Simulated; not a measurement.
**Doping CaSi2 (R-3m) with electrons and holes**

Aim: follow the density of states, λ and the resistivity of CaSi2 (R-3m) as electrons are added or removed on a uniform background. The first relaxation steps of the session are not shown, so no cell shown is the starting entry, unless a step says so.

Method: DFT PBEsol, scalar-relativistic, plane waves, PAW; PAW set soft_1.

## 1. The cell after earlier relaxation steps

The structure is trigonal, space group R-3m (No. 166). The conventional cell has a = 3.812 Å, b = 3.812 Å, c = 15.649 Å, α = 90.00°, β = 90.00°, γ = 120.00°. Nearest to Ca lie 8 Si at 3.06 to 3.09 Å. Si has 3 Si at 2.40 Å and 4 Ca at 3.06 to 3.09 Å nearest. Farther neighbours are not listed.

## 2. Relaxing tightly for phonons

Phonons are second derivatives about the minimum, so the remaining forces must be small: the thresholds are tightened. Earlier relaxation steps are not shown.

The input, input.yaml:

```yaml
crystal:
  lattice:
    - [1.9058343626, 1.1003339823, 5.2162338205]
    - [-1.9058343626, 1.1003339823, 5.2162338205]
    - [0.0, -2.2006679646, 5.2162338205]
  atoms:
    - { symbol: Ca, position: [0.0, 0.0, 0.0] }
    - { symbol: Si, position: [0.802397259, 0.802397259, 0.802397259] }
    - { symbol: Si, position: [0.197602741, 0.197602741, 0.197602741] }
kpoints:
  mp_grid: { grid: [9, 9, 9] }
hamiltonian:
  xc: pbesol
  pseudopotentials: { kind: paw, paw: { folder: soft_1 }, xc_functional: pbe }
scf:
  occupations: { method: methfessel_paxton, width: 0.2 }
output:
  forces: true
  stress: true
  eigenvalues: true
relax:
  adjacent_minimum: "off"
  f_tol: 0.001
  max_steps: 60
  cell: { stress_tol: 0.01 }
```

Started as:

```
$ dft run input.yaml --threads 4 --pin off --max-ram 12288MiB --backend cpu --events-out ev --progress --plain --runs-dir out
```

Numbers of over 12 decimals in the logs are rounded to 6 here.

Output:

```text
[the first part of the log is left out]
  E_paw        = -1838.959247  (= ΣΔE_a)
  E_vpaw       = -75.367263  (= ΣTr[D̂ρ^β])
  E_aug_tail   = 0.000072  (compensation charges beyond the density's cutoff)
  E_ewald      = -885.993267
  E_core_change = 0.181916  (= ΣΔE_core)
  E_smearing   = -0.000457  (= −TS)
  E_closure    = 0.000000  (closes the sum)
  Σ components = -3037.972217   (vs F -3037.972217, Δ=0.00e0)
--- Forces (eV/Å), atoms counted from 1 ---
  atom   1  Ca    -0.00000000     0.00000000     0.00000000
  atom   2  Si     0.00000000     0.00000000     0.00002540
  atom   3  Si    -0.00000000    -0.00000000    -0.00002540
  max |Σ_I F_I| component: 1.85e-17 eV/Å
--- Stress (GPa, compression-positive) ---
        0.001493      -0.000000      -0.000000
       -0.000000       0.001493      -0.000000
       -0.000000       0.000000       0.001248
  P = ⅓ Tr σ = 0.0014 GPa (0.014 kbar)
--- Band table (eV; the first three rows and the last of 85) ---
  k-point 0: bands = ["-33.2230", "-14.3703", "-14.2913", "-14.2913", "-3.8010", "3.2343", "5.0676", "6.5306", "6.5306", "9.5611", "10.4717", "10.4720", "10.4720"]
  k-point 1: bands = ["-33.2213", "-14.3670", "-14.3109", "-14.2957", "-3.6433", "3.2028", "5.2764", "5.6268", "6.2750", "9.7810", "10.1115", "10.2531", "10.8149"]
  k-point 2: bands = ["-33.2170", "-14.3599", "-14.3586", "-14.3069", "-3.1818", "2.8807", "4.4494", "5.7662", "5.7830", "8.9010", "9.4560", "10.4893", "10.8717"]
  k-point 84: bands = ["-33.2212", "-14.3814", "-14.3110", "-14.2960", "-3.3357", "1.7156", "5.6121", "6.5511", "8.1473", "8.5566", "9.3194", "9.5022", "10.8639"]
--- Relaxed structure (3 steps of the walk, 3 accepted, 1 SCFs on fresh bases) ---
  F+E_penalty+E_count = -3037.97221718 eV   max|allowed force component| = 2.540e-5 eV/Å   (the final SCF, on the basis selected at the relaxed cell)
  cell:  # Å, volume = 65.6192 Å³
    - [1.905853, 1.100345, 5.215088]
    - [-1.905853, 1.100345, 5.215088]
    - [0, -2.200690, 5.215088]
  atoms:
    - { symbol: Ca, position: [0, 0, 0] }
    - { symbol: Si, position: [0.802417, 0.802417, 0.802417] }
    - { symbol: Si, position: [0.197583, 0.197583, 0.197583] }
```

Run time: 2.7 s. Hardware: 4 threads of Intel Xeon 6975P-C (Granite Rapids), shared host; peak memory 0.47 GiB.

Little changed from the start: no atom moved by 0.005 Å and no cell edge by 0.1 %.

Numbers from this step:

| Quantity | Value |
| --- | --- |
| pressure | 0.001412 GPa |
| volume per atom | 21.87 Å³/atom |
| metallic on mesh | yes |
| gap on the k-mesh | 0 eV |

The largest force is now 2.5e-5 eV/Å and the largest stress component 0.0015 GPa, small enough for phonons.

## 3. Electron–phonon run: q 3×3×3, k 6×6×6, scattering 12×12×12

Phonons, couplings and the Boltzmann equation in one run.

The input, input.yaml:

```yaml
crystal:
  lattice:
    - [1.9058531628, 1.1003448366, 5.2150876096]
    - [-1.9058531628, 1.1003448366, 5.2150876096]
    - [0.0, -2.2006896732, 5.2150876096]
  atoms:
    - { symbol: Ca, position: [0.0, 0.0, 0.0] }
    - { symbol: Si, position: [0.8024174728, 0.8024174728, 0.8024174728] }
    - { symbol: Si, position: [0.1975825272, 0.1975825272, 0.1975825272] }
kpoints:
  mp_grid: { grid: [6, 6, 6] }
hamiltonian:
  xc: pbesol
  pseudopotentials: { kind: paw, paw: { folder: soft_1 }, xc_functional: pbe }
scf:
  occupations: { method: methfessel_paxton, width: 0.2 }
output:
  eigenvalues: true
phonons:
  method: dfpt
  qmesh: [3, 3, 3]
  temperatures: { t_max: 1000, t_step: 50 }
  qpath:
    path:
      - [[0.0, 0.0, 0.0], [0.5, 0.5, 0.5], [0.80365475, 0.19634525, 0.5]]
      - [[0.5, -0.19634525, 0.19634525], [0.5, 0.0, 0.0], [0.0, 0.0, 0.0], [0.34817262, -0.34817262, 0.0]]
      - [[0.65182738, 0.0, 0.34817262], [0.5, 0.0, 0.5], [0.0, 0.0, 0.0]]
    npoints: 10
  electrical_resistivity:
    mesh: [12, 12, 12]
    temperatures: [20.0, 50.0, 77.0, 100.0, 150.0, 200.0, 300.0, 400.0, 600.0, 800.0]
```

Output:

```text
Warning: phonons: the dynamical matrix that this run interpolates holds no multipole term above the dipole-dipole one, and a site of this crystal is no centre of inversion, so its interpolated transverse optical and acoustic branches and sound speeds can stay off near Gamma, and the density of states and the thermodynamics with them. What a run solves at a wave vector of phonons.qpoints, Gamma apart, where the deck admits one, is free of this, and under fd what a larger phonons.supercell samples
[...]
Crystal: 3 atoms, lattice volume = 65.619 Å³
Basis set: ecut = 420 eV, 1271 PW (Γ), exchange–correlation on 80×80×80 points (8 copies of the dense FFT grid, shifted against one another)
Bands: 13, of which v1, the nominal top of the filled ones, is band 9 counted from 1 (8 counted from 0)
Symmetry: 12 space group operations
k-points: 32 of 216
[...]
SCF iter   1: F=—  HF=-3038.345693 eV  |F-HF|=—  |Δ(HF+E_count)|=         —  Δρ=3.39e-2  dr2=1.19e0  ethr=3.10e-3  ⟨swp⟩=6.9  Hψ=2983  notcnv=0
[...]
SCF iter   9: F=-3037.948263 eV  HF=-3037.948263 eV  |F-HF|=0.00e0  |Δ(HF+E_count)|=  1.23e-10  S|Δr|=    0.00e0  Δρ=1.31e-7  dr2=7.65e-12  ethr=1.00e-12  ⟨swp⟩=7.0  Hψ=2210  notcnv=0
SCF 1 converged in 9 iterations: F = -3037.948263 eV  dr2 = 7.65e-12
[...]
iter 1 solved again at ethr=5.09e-7 eV; its pass at ethr=3.10e-3 eV (dr2=9.17e-5 eV) is discarded
SCF iter   1: F=—  HF=-3037.948260 eV  |F-HF|=—  |Δ(HF+E_count)|=         —  Δρ=5.16e-7  dr2=1.69e-10  ethr=5.09e-7  ⟨swp⟩=3.0  Hψ=4101  notcnv=0
eigensolver tolerance schedule: the retry pair's looser diagonalisation over-reported the residual by 542797.35 of it (diagonalisation noise at an unbounded share of the residual, at the tolerance the schedule requests for it); recorded, not acted on — ethr = c·dr2/N_el stays at c = 1.0e-1
[...]
SCF iter   2: F=—  HF=-3037.948263 eV  |F-HF|=—  |Δ(HF+E_count)|=   3.00e-6  S|Δr|=    0.00e0  Δρ=2.33e-7  dr2=4.03e-11  ethr=1.00e-12  ⟨swp⟩=3.9  Hψ=1090  notcnv=0
[...]
SCF iter   4: F=-3037.948263 eV  HF=-3037.948263 eV  |F-HF|=0.00e0  |Δ(HF+E_count)|=  9.09e-13  S|Δr|=    0.00e0  Δρ=2.97e-8  dr2=1.02e-12  ethr=1.00e-12  ⟨swp⟩=1.3  Hψ=972  notcnv=0
SCF 2 converged in 4 iterations: F = -3037.948263 eV  dr2 = 1.02e-12
phonons: the bands overlap, so this run is a metal and interpolates without the dipole-dipole term. If the crystal is really an insulator or semiconductor, its LO-TO splitting is missing
NSCF: frozen V_eff on 32 k-points
[...]
DFPT response loops at q = (0, 0, 0) (fractional): preconditioner auto → Kerker (q_TF=auto, 2.199 Å⁻¹) (partly filled bands, converged f_vac=0.000); β = 1.00, the filter's whole step (`scf.mixing.beta` (0.50) is not read by the response loops under this deck's `scf.mixing.preconditioner`; to damp them name `kerker` or `kerker_dos`, under which they read `scf.mixing.beta`, and type it under 1.00, their step now; both keys bind the ground state too); Broyden in place of MSR1
[...]
SCF iter   1: F=—  HF=-3038.345693 eV  |F-HF|=—  |Δ(HF+E_count)|=         —  Δρ=3.39e-2  dr2=1.19e0  ethr=3.10e-3  ⟨swp⟩=6.9  Hψ=2983  notcnv=0
[...]
SCF iter   9: F=-3037.948263 eV  HF=-3037.948263 eV  |F-HF|=0.00e0  |Δ(HF+E_count)|=  1.22e-10  S|Δr|=    0.00e0  Δρ=1.31e-7  dr2=7.65e-12  ethr=1.00e-12  ⟨swp⟩=3.0  Hψ=1013  notcnv=0
SCF 3 converged in 9 iterations: F = -3037.948263 eV  dr2 = 7.65e-12
[...]
SCF converged after 9 iterations
Stability not checked: this state was not tested for a lower state beside it, because cold or Methfessel-Paxton smearing, or corrected tetrahedra, fill the levels in a way that the test cannot read (fill_not_monotonic; see scf.lower_state_search)
Free energy (F): -3037.948263 eV
[...]
Internal energy: -3037.945915 eV  (E = F + TS)
E sigma→0 (E₀):  -3037.947676 eV
Entropy (-TS):   -0.002348 eV (-0.783 meV/atom)
Fermi energy:    7.499041 eV
[...]
--- Band table (eV; the first three rows and the last of 32) ---
  k-point 0: bands = [... 5 lower, 3.2341, 5.0635, 6.5398, 6.5398, 9.5713, 10.4679, 10.4679, 10.4790]
  k-point 1: bands = [... 5 lower, 3.1249, 4.9504, 5.5143, 6.0367, 9.3866, 9.8209, 10.3284, 11.3073]
  k-point 2: bands = [... 5 lower, 1.7262, 4.3870, 5.3314, 6.1720, 7.9101, 8.7577, 10.5583, 10.9526]
  k-point 31: bands = [... 5 lower, 1.5527, 6.8990, 6.8990, 7.9267, 8.9992, 9.2026, 9.2026, 10.3782]
--- Phonons (Γ-DFPT): 4 representative perturbations + reference (Σ response iterations 16) ---
  ASR residual: 1.040e-4 → 0.000e0 eV/Å²; symmetrization residual: 1.908e-7 eV/Å²
  ASR residual per site (eV/Å²): 1.04e-4 4.83e-5 4.83e-5
  Γ frequencies (cm⁻¹): 0.00 0.00 0.00 171.40 171.40 264.48 354.31 419.70 419.70
--- Phonons (arbitrary-q DFPT): 6 irreducible q on the 3×3×3 mesh ---
  q = [0.0000, 0.0000, 0.0000] (star 1, of the zone-centre solve; hermiticity 3.92e-8, symmetrization 1.42e-14): -0.00 -0.00 -0.00 171.40 171.40 264.48 354.31 419.70 419.70
  q = [0.0000, 0.0000, 0.3333] (star 6, 6 solved perturbations on 126 of 216 k-point pairs; hermiticity 2.98e-8, symmetrization 1.25e-13): 85.03 126.76 185.14 185.40 209.63 242.63 348.20 388.68 396.93
  q = [0.0000, 0.3333, 0.3333] (star 6, 4 solved perturbations in 684 linear systems a pass and spin channel, the states on 216 of 216 k-point pairs; hermiticity 2.52e-8, symmetrization 6.11e-13): 115.64 143.61 162.88 181.02 204.92 233.64 346.97 399.49 400.27
[...]
sum rule: each row above includes the acoustic sum rule's correction from the zone centre's row sums; it moved no ω² by more than (0.84 cm⁻¹)²
  mesh force constants: q→R imaginary residual 2.70e-16; ASR residual 1.040e-4 → 0.000e0 eV/Å²; symmetrization residual 5.329e-15 eV/Å²
  interpolated dispersion: 73 rows × 9 modes
  density of states and harmonic sums: on the 21×21×21 q-mesh, interpolated from the force constants of a 3×3×3 supercell (no non-analytic term)
  largest difference from the sums on the solved wave vectors: F 2.27e-2 eV, S 3.22e-5 and C_V 9.55e-6 eV/K
  zero-point energy: 0.135292 eV/cell   skipped modes (ω ≤ 0): 3   left out of the sums: 3.60e-5 of the cell's modes: C_V's classical limit lies that fraction below 3 k_B per atom; for a crystal, a wire or a layer, F and S can be off by more, and a phonons.interpolated_qmesh denser along its periods is the remedy for the sampling
--- Electrical resistivity: potentials and phonons of a 3×3×3 supercell ---
  scattering by harmonic phonons alone, with no dipole-dipole term; scattering by other electrons, impurities, surfaces and spin disorder is left out, and so is spin–orbit coupling
  the resistivity is that of a variational response, whose dependence on the energy is improved iteratively
  at the Fermi level of each mesh (of a tensor a third of its trace):
           mesh   spin    states/(eV spin)  plasma energy (eV)         λ      λ_tr    ħω_log (meV)
       12×12×12                     0.5150              2.4887    0.1767    0.2385          26.076
          6×6×6                     0.3187              2.3682    0.1365    0.1666          26.574
          3×3×3                     0.2610              2.4776    0.1285    0.1432          26.692
  resistivity on the deck's mesh, µΩ·cm:
     T (K)       trace/3  mesh converged            xx            yy            zz    lowest order   relaxation time
     20.00     1.1752e-2              no     1.4824e-2     1.4824e-2     5.6060e-3       2.8233e-2         1.9613e-2
     50.00     7.6232e-1              no     9.3347e-1     9.3347e-1     4.2002e-1        1.1467e0         8.0570e-1
     77.00      3.0895e0              no      3.6544e0      3.6544e0      1.9597e0        4.1301e0          3.1103e0
    100.00      6.0288e0              no      7.0177e0      7.0177e0      4.0509e0        7.5537e0          5.9633e0
    150.00      1.3693e1              no      1.5689e1      1.5689e1      9.7020e0        1.5903e1          1.3351e1
    200.00      2.1635e1              no      2.4652e1      2.4652e1      1.5602e1        2.4306e1          2.1013e1
    300.00      3.6391e1              no      4.1348e1      4.1348e1      2.6477e1        4.0167e1          3.5278e1
    400.00      4.9655e1              no      5.6476e1      5.6476e1      3.6015e1        5.5014e1          4.8092e1
    600.00      7.3477e1              no      8.4139e1      8.4138e1      5.2153e1        8.3213e1          7.1006e1
    800.00      9.5264e1              no      1.1001e2      1.1001e2      6.5772e1        1.1035e2          9.1814e1
  mean free path at 20 K (of a tensor a third of its trace): 74664 nm by what each carries, 40117 by the Fermi surface alone
[...]
Hall coefficient in a weak field at 50 K (a third of the trace): 7.455e-11 m³/C (as a tensor it moves by 24.3 % between the two finest meshes); by each state's relaxation time: -3.074e-11 m³/C; by a constant relaxation time: 2.952e-10 m³/C
[...]
the resistivity times a path that all electrons share, by the Fermi surface of the deck's mesh alone (a third of the trace): 4.122e-15 Ω·m²
  not converged in the mesh (λ; λ_tr; the resistivity at 20 K by 53.95 %; the resistivity at 50 K by 8.39 %; the resistivity at 77 K by 14.56 %; the resistivity at 100 K by 14.58 %; the resistivity at 150 K by 12.44 %; the resistivity at 200 K by 11.90 %; the resistivity at 300 K by 10.32 %; the resistivity at 400 K by 10.57 %; the resistivity at 600 K by 9.18 %; the resistivity at 800 K by 10.29 %): between neighbou [...]
  vibrations of 27 cells: unjudged by the run; compare a larger repeat
  the changes of the potential over all sites missed a rigid shift's by 0.00 % (the site terms' by 0.03 %)
  at the force constants' own smearing the fine mesh and the k-points of their solves give squared frequencies that differ by 5.4 % of the larger at the most, at (0, 0, 0)
```

Wall time 6 min (4 threads); peak memory 4.8 GiB; 23 min of CPU time.

Numbers from this step:

```
zero point energy                                                              : 0.1353 eV/cell
share of imaginary modes in the plain interpolation between solved wavevectors : 0
highest frequency, solved or plainly interpolated                              : 425.9 cm⁻¹
Debye temperature (second moment)                                              : 491 K
resistivity at 300 K                                                           : 36.39 μΩ cm, mean of the axes
coupling constant λ                                                            : 0.1767
density of states at the Fermi level                                           : 0.515 states/eV a spin and cell
log mean phonon energy ħω_log                                                  : 26.08 meV
transport coupling constant λ_tr                                               : 0.2296, 0.2296, 0.2563 (xx, yy, zz)
Drude plasma energy                                                            : 2.209, 2.209, 2.97 eV (xx, yy, zz)
resistivity times mean free path                                               : 45.18, 45.18, 33.3 × 10⁻¹⁶ Ω m² (xx, yy, zz)
second-moment phonon energy ħω₂                                                : 31.59 meV, from the broadened α²F curve
```

Solved on the 3×3×3 mesh alone; all other wavevectors are interpolated. Phonon branches along the path, in cm⁻¹:

| point | branch 1 | branch 2 | branch 3 | branch 4 | branch 5 | branch 6 | branch 7 | branch 8 | branch 9 |
| --- | --- | --- | --- | --- | --- | --- | --- | --- | --- |
| Γ | 0 | 0 | 0 | 171 | 171 | 264 | 354 | 420 | 420 |
| halfway | 67 | 67 | 111 | 159 | 159 | 257 | 361 | 423 | 423 |
| T | 113 | 113 | 132 | 132 | 189 | 225 | 369 | 426 | 426 |
| halfway | 132 | 144 | 147 | 162 | 213 | 232 | 350 | 403 | 405 |
| H2 | 156 | 158 | 190 | 200 | 216 | 228 | 354 | 355 | 389 |
| jump to H0 | 156 | 158 | 190 | 200 | 216 | 228 | 354 | 355 | 389 |
| halfway | 135 | 156 | 192 | 194 | 225 | 230 | 355 | 357 | 390 |
| L | 82 | 150 | 187 | 197 | 221 | 240 | 359 | 366 | 391 |
| halfway | 79 | 101 | 162 | 182 | 194 | 250 | 348 | 401 | 404 |
| Γ | 0 | 0 | 0 | 171 | 171 | 264 | 354 | 420 | 420 |
| halfway | 102 | 128 | 168 | 188 | 198 | 242 | 346 | 394 | 400 |
| S0 | 158 | 158 | 192 | 202 | 221 | 222 | 351 | 356 | 389 |
| jump to S2 | 158 | 158 | 192 | 202 | 221 | 222 | 351 | 356 | 389 |
| halfway | 149 | 150 | 181 | 190 | 207 | 230 | 358 | 371 | 392 |
| F | 135 | 149 | 166 | 191 | 195 | 237 | 361 | 382 | 396 |
| halfway | 99 | 114 | 162 | 168 | 195 | 244 | 347 | 406 | 407 |
| Γ | 0 | 0 | 0 | 171 | 171 | 264 | 354 | 420 | 420 |

The phonon branches as a text plot (rows in cm⁻¹; labels by their first letter):

```
    417 |**********                ********                  ****
    399 |          ****      *******       ******   *********
    382 |            ********   **            ** *** ****
    364 | ********     *********                *********
    346 |*        *********     ********************     ********
    328 |
    311 |
    293 |
    275 |
    257 |****                     **********                 ****
    240 |    *     **       ******          ***      ********
    222 |     ***** *************              ******
    204 |        ***    **  **** *          *********** ****
    186 |     ***     ***************    **************** *****
    169 |*** *     ****           * ******  ** ***   ************
    151 |   *    ***************           *  * ***********
    133 |   **********     *    ** *        ** *      **** * *
    115 |     ****          *       *     *   *           *** *
     98 |  * *                    *        ***              **
     80 |   *                ******* *   ***                 ***
     62 | **                       **    **                   *
     44 | *                          ** **                     **
     27 |*                            * *                       *
      9 |*                             *
         Γ    T        H|H    L        Γ         S|S   F        Γ
```

The Eliashberg function α²F has structure finer than the step of the table below, so its rows give means over 2 meV, whole bins alone (the curve runs from 0.206 to 52.4 meV). Peaks (meV: height): α²F 26.5: 0.201, 29.4: 0.141, 43.0: 0.202, 49.1: 0.409, 51.6: 0.0896; α²F tr 22.4: 0.133, 26.9: 0.272, 29.4: 0.276, 43.0: 0.366, 49.1: 0.348.

Table of Eliashberg function α²F by phonon energy; means over each step:

| phonon energy (meV) | α²F | α²F tr |
| --- | --- | --- |
| 2 | 5.5e-5 | 2.7e-5 |
| 4 | 7.5e-4 | 4.1e-4 |
| 6 | 0.00288 | 0.00167 |
| 8 | 0.00579 | 0.00354 |
| 10 | 0.00738 | 0.00550 |
| 12 | 0.0122 | 0.0108 |
| 14 | 0.0187 | 0.0199 |
| 16 | 0.0322 | 0.0440 |
| 18 | 0.0594 | 0.0824 |
| 20 | 0.0618 | 0.101 |
| 22 | 0.0665 | 0.110 |
| 24 | 0.0799 | 0.118 |
| 26 | 0.123 | 0.160 |
| 28 | 0.104 | 0.173 |
| 30 | 0.104 | 0.212 |
| 32 | 0.0127 | 0.0331 |
| 34 | 5.6e-4 | 4.9e-4 |
| 36 | 0 | 0 |
| 38 | 0 | 0 |
| 40 | 0 | 0 |
| 42 | 0.0426 | 0.0890 |
| 44 | 0.172 | 0.193 |
| 46 | 0.0823 | 0.0757 |
| 48 | 0.137 | 0.119 |
| 50 | 0.106 | 0.108 |

Resistivity, by row:

| T (K) | ρ_xx (μΩ cm) | ρ_yy | ρ_zz | ρ by Ziman's lowest order, mean | ρ by relaxation times, mean | within 2 % of the coarser mesh |
| --- | --- | --- | --- | --- | --- | --- |
| 20 | 0.01482 | 0.01482 | 0.005606 | 0.02823 | 0.01961 | no |
| 50 | 0.9335 | 0.9335 | 0.42 | 1.147 | 0.8057 | no |
| 77 | 3.654 | 3.654 | 1.96 | 4.13 | 3.11 | no |
| 100 | 7.018 | 7.018 | 4.051 | 7.554 | 5.963 | no |
| 150 | 15.69 | 15.69 | 9.702 | 15.9 | 13.35 | no |
| 200 | 24.65 | 24.65 | 15.6 | 24.31 | 21.01 | no |
| 300 | 41.35 | 41.35 | 26.48 | 40.17 | 35.28 | no |
| 400 | 56.48 | 56.48 | 36.02 | 55.01 | 48.09 | no |
| 600 | 84.14 | 84.14 | 52.15 | 83.21 | 71.01 | no |
| 800 | 110 | 110 | 65.77 | 110.3 | 91.81 | no |

(Part 1 of 4 ends here.)

[Logs are printed without paths, hosts, clocks, repeated set-up lines and the standing remarks that a program may print on its own settings, such as how far it seeks lower states.]

[Hosts, paths, dates, database ids (printed as entryN), source tags and the programs' standing remarks are cut or masked in the printed files.]
